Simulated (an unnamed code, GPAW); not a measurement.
# Polarisability and absorbance of two-dimensional Te2Rh (model structure), part 2 of 2

Wanted: the polarisability per area and the absorbance of a Te2Rh (model structure) sheet. The cell was made here by substitution or stacking, whether or not such a phase is known. The cell is first relaxed with the unnamed code.

GPAW 26.7.0; DFT, RPBE, plane-wave PAW (GPAW data sets), scalar-relativistic, RPA, optical limit.

So far: Set-up; Relaxation.

**3. Ground state**

First the ground state: is it a metal or has it a gap?

This step: DFT, RPBE, plane-wave PAW (GPAW data sets), scalar-relativistic, ground state (GPAW 26.7.0).

The cell differs from the one that the last finished run ended in (c 29.288 → 18.649 Å).

File gs.py:

```python
from ase import Atoms
from ase.dft.bandgap import bandgap
from gpaw import GPAW, PW, FermiDirac

atoms = Atoms(['Te', 'Te', 'Rh'],
              cell=[[3.830689755885, -0.000000002814, 0.000000000000],
                    [-1.915344875505, 3.317474644020, 0.000000000000],
                    [0.000000000000, 0.000000000000, 18.649318130000]],
              scaled_positions=[[0.000000000000, 1.000000000000, 0.581468262100],
                                [0.666666666667, 0.333333333333, 0.418531737900],
                                [0.333333333333, 0.666666666667, 0.500000000000]],
              pbc=[True, True, False])
atoms.calc = GPAW(mode=PW(500), xc='RPBE', kpts={'size': (7, 7, 1), 'gamma': True},
                  occupations=FermiDirac(0.05), maxiter=150, txt='gs.txt')
print('energy (eV)', atoms.get_potential_energy())
print('Fermi level (eV)', atoms.calc.get_fermi_level())
print('valence electrons', atoms.calc.get_number_of_electrons())
print('gap (eV)', bandgap(atoms.calc, output=None)[0])
print('direct gap (eV)', bandgap(atoms.calc, direct=True, output=None)[0])
atoms.calc.write('gs.gpw')
```

Started as:

```console
> OMP_NUM_THREADS=1 python gs.py
```

Numbers of over 12 decimals in the logs are rounded to 6 here.

The log of the run:

```text
__  _  _
 | _ |_)|_||  |
 |__||  | ||/\| - 26.7.0

Versions:
  Python: 3.12.14
  ASE:    3.29.0
  Numpy:  2.5.5
  Scipy:  1.18.1
  Libxc:  7.0.0

Input parameters:
  mode=PW(ecut=500.0),
  kpts=MonkhorstPack(size=(7, 7, 1), gamma=True),
  maxiter=150,
  occupations=Occupations(name='fermi-dirac', width=0.05, fixmagmom=False),
  xc=XC(name='RPBE')

Diagonalizing LCAO Hamiltonian
Converting LCAO to pw mode

         Te

            Rh

                Te

Atoms  # Å, Bohr magnetons
|   | symbol |         x |        y |         z |    initial magnetic moments |
| 0 |     Te | -1.915345 | 3.317475 | 10.843987 | ( 0.0000,  0.0000,  0.0000) |
| 1 |     Te |  1.915345 | 1.105825 |  7.805332 | ( 0.0000,  0.0000,  0.0000) |
| 2 |     Rh |  0.000000 | 2.211650 |  9.324659 | ( 0.0000,  0.0000,  0.0000) |

Unit cell  # Å
| periodic |         x |         y |         z |   lengths |     angles |
|      yes |  3.830690 | -0.000000 |  0.000000 |  3.830690 |  90.000000 |
|      yes | -1.915345 |  3.317475 |  0.000000 |  3.830690 |  90.000000 |
|       no |  0.000000 |  0.000000 | 18.649318 | 18.649318 | 120.000000 |

Number of symmetries: 6
Symmetry operations  # r_c * U_cc + t_c -> r_c
|   | kind |            matrix            |
| 0 |  σ   |  1, 1, 0,  0,-1, 0,  0, 0, 1 |
| 1 |  E   |  1, 0, 0,  0, 1, 0,  0, 0, 1 |
| 2 |  C3  |  0, 1, 0, -1,-1, 0,  0, 0, 1 |
| 3 |  σ   |  0,-1, 0, -1, 0, 0,  0, 0, 1 |
| 4 |  σ   | -1, 0, 0,  1, 1, 0,  0, 0, 1 |
| 5 |  C3  | -1,-1, 0,  1, 0, 0,  0, 0, 1 |

BZ-sampling:
  Number of BZ points: 49
  Number of IBZ points: 8

  Monkhorst-Pack size: [7, 7, 1]
  Monkhorst-Pack shift: [0, 0, 0]

K-points  # in reciprocal-cell coordinates
|   |                                coordinates |     weight |
| 0 | (  0.00000000,   0.00000000,   0.00000000) | 0.02040816 |
| 1 | (  0.14285714,   0.00000000,   0.00000000) | 0.12244898 |
| 2 | (  0.28571429,  -0.14285714,   0.00000000) | 0.12244898 |
| 3 | (  0.28571429,   0.00000000,   0.00000000) | 0.12244898 |
| 4 | (  0.42857143,  -0.14285714,   0.00000000) | 0.24489796 |
| 5 | (  0.42857143,   0.00000000,   0.00000000) | 0.12244898 |
| 6 | (  0.42857143,   0.28571429,   0.00000000) | 0.12244898 |
| 7 | (  0.42857143,   0.42857143,   0.00000000) | 0.12244898 |

Plane wave coefficients: 6042
Cutoff: 500.0 eV

Spin-components: 1 (collinear spins)
Bands:           20
Projectors:      16
Spin-degeneracy: 2
Datatype:        complex128

Parallelization:
  kpt:    1
  domain: 1
  band:   1

Density:
  Valence electrons: 27.0
  Components: 1
  Grid points: [20 20 98]
  Charge: 0.0  # |e|

Potential:
  Grid points: [20 20 98]

species:
  Te:
    name:    Tellurium
    id:
    Z:       52.0
    valence: 6
    core:    46
    charge:  0.0  # [|e|]
    compensation charges:
      type: gauss
      rc: 0.36  # [Å]
      lmax: 2
    cutoffs:
      filter: 2.09  # [Å]
      core: 3.17  # [Å]
    projectors
    | kind |    occ | energy [eV] | rcut [Å] |
    |   5s |  2.000 |     -15.026 |    1.180 |
    |   5p |  4.000 |      -5.917 |    1.196 |
    |    s |        |      12.185 |    1.180 |
    |    p |        |      21.294 |    1.196 |
    |    d |        |       0.000 |    1.238 |

    Using partial waves for Te as LCAO basis

  Rh:
    name:    Rhodium
    id:
    Z:       45.0
    valence: 15
    core:    30
    charge:  0.0  # [|e|]
    compensation charges:
      type: gauss
      rc: 0.38  # [Å]
      lmax: 2
    cutoffs:
      filter: 2.48  # [Å]
      core: 2.35  # [Å]
    projectors
    | kind |    occ | energy [eV] | rcut [Å] |
    |   5s |  1.000 |      -4.181 |    1.270 |
    |   4p |  6.000 |     -50.375 |    1.381 |
    |   5p |  0.000 |      -0.858 |    1.381 |
    |   4d |  8.000 |      -5.883 |    1.244 |
    |    s |        |      23.030 |    1.270 |
    |    d |        |      21.328 |    1.244 |

    Using partial waves for Rh as LCAO basis

Reference energy: -499742.563917  # eV

eigensolver:
  PPCG
  Converge bands: occupied
  niter=2

density mixing:
  MSR1-Mixer
  Pratt-step length: 0.05
  Maximum mixing coefficient: 0.75
  Old densities: 10
  SVD Regularization: 0.005
  Good broyden scale: 1.0
  Trust region scale: 1.0
  Backstep threshold: 4.0
  History deletion threshold: 6.0
  Fourier metric: weight=20.0, sigma=0.015

occupation numbers:
  Fermi-Dirac:
    width: 0.0500  # eV

poisson solver:
  ecut: 4000.0  # eV

xc functional:
  name: RPBE with 2 nearest neighbor stencil

convergence criteria:
- Maximum [total energy] change in last 3 cyles: 0.0005 eV / valence electron
- Maximum integral of absolute [dens]ity change: 0.0001 electrons / valence electron
- Maximum integral of absolute [eigenst]ate change: 4e-08 eV^2 / valence electron
maximum number of iterations: 150

SCF iterations
|iter     |      energy | eigst |  dens |
|iter:   1||  -13.569964 | +0.21 |       |
|iter:   2||  -13.547074 | -1.59 | -1.18 |
|iter:   3||  -13.393352 | -1.89 | -1.21 |
|iter:   4||  -13.372414 | -1.77 | -1.58 |
|iter:   5||  -13.346742 | -2.46 | -1.82 |
|iter:   6||  -13.347477 | -3.46 | -2.35 |
|iter:   7||  -13.347599c| -4.12 | -2.93 |
|iter:   8||  -13.347627c| -4.70 | -3.68 |
|iter:   9||  -13.347607c| -5.27 | -3.51 |
|iter:  10||  -13.347605c| -5.85 | -4.27c|
|iter:  11||  -13.347604c| -6.38 | -4.67c|
|iter:  12||  -13.347604c| -6.83 | -5.34c|
|iter:  13||  -13.347604c| -7.28 | -5.93c|
|iter:  14||  -13.347604c| -7.61c| -6.32c|

Converged in 14 steps
Energy contributions relative to reference atoms: (reference = -499742.563917)

Energy contributions:
  Kinetic:           4.402051
  Coulomb:          -7.198576
  Zero:              0.214491
  External:          0.000000
  Xc:              -10.758432
  Entropy:          -0.014277
  Spinorbit:         0.000000
  ----------------------------
  Free energy:     -13.354743
  Extrapolated:    -13.347604

dipole moment: (-7.030654, -14.760221, -0.000523)  # |e|*Ang

Fermi level: -1.026
Eigenvalues  # (at kpt = [0.000, 0.000, 0.000])
| band index |      eig [eV] | occ [0-2] |
|          0 |       -47.028 |     2.000 |
|        ... |               |           |
|          4 |       -11.956 |     2.000 |
|          5 |        -5.516 |     2.000 |
|          6 |        -4.575 |     2.000 |
|          7 |        -4.575 |     2.000 |
|          8 |        -2.930 |     2.000 |
|          9 |        -2.929 |     2.000 |
|         10 |        -2.003 |     2.000 |
|         11 |        -1.795 |     2.000 |
|         12 |        -0.229 |     0.000 |
|         13 |        -0.229 |     0.000 |
|         14 |         1.890 |     0.000 |
|         15 |         1.890 |     0.000 |
|         16 |         3.078 |     0.000 |
|         17 |         3.462 |     0.000 |
|         18 |         4.295 |     0.000 |
|         19 |         4.376 |     0.000 |

No gap
No difference between direct/indirect transitions
vacuum-level: 3.873  # V

--- standard output ---
energy (eV) -13.347604
Fermi level (eV) -1.026498
valence electrons 27.0
gap (eV) 0.0
direct gap (eV) 0.0
```

Read-outs, printed or worked out from the files:

| Quantity | Value |
| --- | --- |
| energy | -13.35 eV |
| Fermi energy | -1.026 eV |
| electrons | 27 |

There are states at the Fermi level within the smearing, so the occupations stay smeared and the carriers get a Drude term.

**4. Bands for the response**

At the fixed density, many empty bands are solved on the mesh of the response, since the spectrum sums over them.

This step: DFT, RPBE, plane-wave PAW (GPAW data sets), scalar-relativistic, bands at fixed density (GPAW 26.7.0).

File nscf.py:

```python
from ase.dft.bandgap import bandgap
from gpaw import GPAW, FermiDirac

calc = GPAW('gs.gpw').fixed_density(kpts={'size': (23, 23, 1), 'gamma': True}, nbands=59, convergence={'bands': 53},
                                    occupations=FermiDirac(0.05), txt='nscf.txt')
print('gap (eV)', bandgap(calc, output=None)[0])
print('direct gap (eV)', bandgap(calc, direct=True, output=None)[0])
print('top band over the Fermi level (eV)', min(calc.get_eigenvalues(kpt=k)[52] for k in range(len(calc.get_ibz_k_points()))) - calc.get_fermi_level())
calc.write('full.gpw', mode='all')
```

Started as:

```console
> OMP_NUM_THREADS=1 python nscf.py
```

The log of the run:

```text
Diagonalizing LCAO Hamiltonian
Converting LCAO to pw mode
convergence criteria:
- Maximum integral of absolute [eigenst]ate change: 4e-08 eV^2 / valence electron
maximum number of iterations: 150

SCF iterations
|iter     |      energy | eigst |  dens |
|iter:   1||             | +3.58 |       |
|iter:   2||             | +2.13 |       |
|iter:   3||             | +1.19 |       |
|iter:   4||             | +0.04 |       |
|iter:   5||             | -0.96 |       |
|iter:   6||             | -1.84 |       |
|iter:   7||             | -2.60 |       |
|iter:   8||             | -3.34 |       |
|iter:   9||             | -4.01 |       |
|iter:  10||             | -4.68 |       |
|iter:  11||             | -5.30 |       |
|iter:  12||             | -5.95 |       |
|iter:  13||             | -6.52 |       |
|iter:  14||             | -7.03 |       |
|iter:  15||             | -7.41c|       |
SCF steps: 15
  __  _  _
 | _ |_)|_||  |
 |__||  | ||/\| - 26.7.0

Versions:
  Python: 3.12.14
  ASE:    3.29.0
  Numpy:  2.5.5
  Scipy:  1.18.1
  Libxc:  7.0.0

Input parameters:
  mode=PW(ecut=500.0),
  convergence={'bands': 53},
  gpts=array([20, 20, 98]),
  kpts=MonkhorstPack(size=(23, 23, 1), gamma=True),
  maxiter=150,
  nbands=59,
  occupations=Occupations(name='fermi-dirac', width=0.05, fixmagmom=False),
  parallel={},
  xc=XC(name='RPBE')

--- standard output ---
gap (eV) 0.0
direct gap (eV) 0.0
top band over the Fermi level (eV) 17.618423
```

**5. Dielectric function, RPA**

Transitions between filled and empty bands, summed over the zone, give the optical response, so mesh, band count and broadening shape it.

The induced potential is part of this response.

This step: DFT, RPBE, plane-wave PAW (GPAW data sets), scalar-relativistic, RPA, optical limit (GPAW 26.7.0).

File df.py:

```python
from gpaw.response.df import DielectricFunction

df = DielectricFunction('full.gpw', frequencies={'type': 'nonlinear', 'domega0': 0.03, 'omega2': 8},
                        ecut=80,
                        eta=0.1,
                        nbands=53,
                        truncation='2D',
                        rate=0.03,
                        txt='df.txt')
for direction in ['x', 'z']:
    df.get_polarizability(xc='RPA', direction=direction, filename=f'df_{direction}.csv')
```

Started as:

```console
> OMP_NUM_THREADS=1 python df.py
```

The log of the run:

```text
Using integrator: PointIntegrator
NonLinearFrequencyDescriptor(from 0.000 to 65.973 eV, 499 points)
Nonperiodic BCs:  [False False  True]
Using integrator: PointIntegrator
NonLinearFrequencyDescriptor(from 0.000 to 65.973 eV, 499 points)
Nonperiodic BCs:  [False False  True]
Using integrator: PointIntegrator

Calculating chi0 body with:
    Ground state adapter containing:
    Number of spins: 1
    Number of kpoints: 529
    Number of irreducible kpoints: 56
    Number of completely occupied states: 11
    Number of partially occupied states: 14

    Linear response parametrization:
    q_c: [0.0, 0.0, 0.0]
    Number of frequency points: 499
    Planewave cutoff: 80.0
    Number of bands: 53
    Number of planewaves: 381
    Broadening (eta): 0.1

Integrating chi0 body.

Symmetries of q_c:
    Direct symmetries (Uq -> q): 6
    Indirect symmetries (TUq -> q): 6
In total 12 allowed symmetries.

56 groups of equivalent kpoints. 89.413988657845% reduction.

Integral kind: spectral function

Calculating chi0 optical extensions with:
    Ground state adapter containing:
    Number of spins: 1
    Number of kpoints: 529
    Number of irreducible kpoints: 56
    Number of completely occupied states: 11
    Number of partially occupied states: 14

    Linear response parametrization:
    Number of frequency points: 499
    Planewave cutoff: 80.0
    Number of bands: 53
    Number of planewaves: 381
    Broadening (eta): 0.1
Integrating chi0 head and wings.

Symmetries of q_c:
    Direct symmetries (Uq -> q): 6
    Indirect symmetries (TUq -> q): 6
In total 12 allowed symmetries.

56 groups of equivalent kpoints. 89.413988657845% reduction.

Integral kind: spectral function wings

Calculating drude chi0 with:
    Number of frequency points:499
    Plasma frequency decay rate: 0.03 eV

    Ground state adapter containing:
    Number of spins: 1
    Number of kpoints: 529
    Number of irreducible kpoints: 56
    Number of completely occupied states: 11
    Number of partially occupied states: 14

Symmetries of q_c:
    Direct symmetries (Uq -> q): 6
    Indirect symmetries (TUq -> q): 6
In total 12 allowed symmetries.

56 groups of equivalent kpoints. 89.413988657845% reduction.

Integral kind: intraband
Plasma frequency:
[[1.89-0.j 0.  +0.j 0.  -0.j]
 [0.  +0.j 1.89-0.j 0.  +0.j]
 [0.  -0.j 0.  +0.j 0.08-0.j]]
```

Numbers from this step:

| Item | Value |
| --- | --- |
| strongest absorbance peak | 1.874 eV |
| peak absorbance | 14.37 % |

The absorbance of the free sheet, E ∥ x has structure finer than the step of the table below, so its rows give means over 0.5 eV, whole bins alone (the curve runs from 0.305 to 17.6 eV). Peaks (eV: height): 0.37: 5.16, 1.88: 14.4, 2.51: 12.2, 4.02: 9.16, 5.37: 11.3, 6.23: 10.5, 9.22: 9.67.

The absorbance of the free sheet, E ∥ x by photon energy; means over each step:

photon energy (eV), absorbance of the free sheet, E ∥ x (%) and a bar from the least value:
```
      1.0        3.0 
      1.5        7.4 ##############
      2.0       12.4 ##############################
      2.5       11.6 ############################
      3.0        9.9 ######################
      3.5        9.0 ###################
      4.0        8.0 ################
      4.5        4.6 #####
      5.0        7.4 ##############
      5.5       10.7 #########################
      6.0        9.6 #####################
      6.5        8.3 #################
      7.0        5.8 #########
      7.5        5.9 #########
      8.0        7.3 ##############
      8.5        7.6 ###############
      9.0        8.5 ##################
      9.5        9.2 ####################
     10.0        8.4 #################
     10.5        8.2 ################
     11.0        7.5 ##############
     11.5        6.5 ###########
     12.0        6.0 ##########
     12.5        5.2 #######
     13.0        5.0 ######
     13.5        5.4 ########
     14.0        5.9 #########
     14.5        5.8 #########
     15.0        5.0 ######
     15.5        4.4 ####
     16.0        4.0 ###
     16.5        3.5 ##
     17.0        3.2 #
```

Im polarisability per area against photon energy; read off at these points:

```csv
photon energy (eV),E ∥ x (Å),E ∥ z (Å)
0.50,14.1,0.0320
1.00,3.80,0.00611
1.50,8.20,0.0264
1.88,14.1,0.0466
2.00,11.2,0.0389
2.50,8.81,0.0332
3.00,5.77,0.0454
3.50,4.66,0.0359
4.00,3.88,0.0232
4.50,1.52,0.0207
5.00,2.48,0.158
5.32,3.76,0.112
5.50,3.54,0.109
6.00,2.85,0.0871
6.50,2.18,0.102
7.00,1.36,0.165
7.50,1.33,0.118
8.00,1.57,0.123
8.50,1.55,0.133
9.00,1.61,0.143
9.50,1.69,0.161
10.00,1.38,0.170
10.50,1.33,0.214
11.00,1.16,0.227
11.50,0.945,0.259
12.00,0.859,0.263
12.50,0.682,0.248
13.00,0.619,0.298
13.50,0.669,0.241
14.00,0.702,0.266
14.50,0.670,0.311
15.00,0.544,0.402
15.50,0.468,0.513
16.00,0.430,0.550
16.34,0.354,0.598
16.50,0.347,0.565
17.00,0.307,0.508
17.50,0.277,0.464
```

Re polarisability per area against photon energy:

```csv
photon energy (eV),E ∥ x (Å),E ∥ z (Å)
0.5,-13.3,0.393
1.0,1.36,0.444
1.5,7.21,0.470
2.0,-0.334,0.440
2.5,-0.790,0.450
3.0,-1.78,0.454
3.5,-1.97,0.440
4.0,-1.46,0.465
4.5,-0.973,0.508
5.0,0.866,0.505
5.5,-0.626,0.469
6.0,-0.634,0.470
6.5,-1.61,0.488
7.0,-1.17,0.471
7.5,-0.522,0.449
8.0,-0.356,0.471
8.5,-0.531,0.491
9.0,-0.308,0.505
9.5,-0.692,0.504
10.0,-0.903,0.555
10.5,-0.953,0.517
11.0,-0.932,0.522
11.5,-1.02,0.510
12.0,-0.888,0.496
12.5,-0.832,0.495
13.0,-0.682,0.483
13.5,-0.658,0.512
14.0,-0.662,0.575
14.5,-0.767,0.589
15.0,-0.745,0.643
15.5,-0.740,0.620
16.0,-0.694,0.536
16.5,-0.658,0.432
17.0,-0.630,0.408
17.5,-0.583,0.471
```

**6. Outcome**

```
strongest absorbance peak : 1.87 eV
peak absorbance           : 14.4 %
```

What this shows: At this level (RPBE, RPA) the Te2Rh sheet is metallic or nearly so and absorbs 10.7 % of green light at normal incidence. In the base run the highest peak of the absorbance, the carriers’ rise at the lowest energies apart, is 14.4 % of normally incident light, at 1.87 eV (E ∥ x, up to 18 eV). The carriers' damping of 0.03 eV is typed, not computed; it shapes the response at the lowest energies. Spin-orbit coupling is left out although heavy atoms are present. The sum runs over mesh points, so small or evenly spaced maxima can still be ripples of the mesh. The curves end at 18 eV, about where the summed bands run out. GPAW gives the polarisability directly, with the Coulomb interaction cut off across the sheet. In this version of GPAW the matrix elements of the optical limit are incomplete, which can lower ε − 1 by up to a tenth where first-row anions or d states rule, and shift it by more in d metals. GPAW's carrier term has the form −ωp²/(ω + i·rate)², which damps like twice the rate and fails at low energy, so the curves leave the lowest energies out.

[Machine, clock and banner lines and Python warnings are left out of the logs.]

[Logs are printed without paths, hosts, clocks, repeated set-up lines and the standing remarks that a program may print on its own settings, such as how far it seeks lower states.]

[Hosts, paths, dates, database ids (printed as entryN), source tags and the programs' standing remarks are cut or masked in the printed files.]
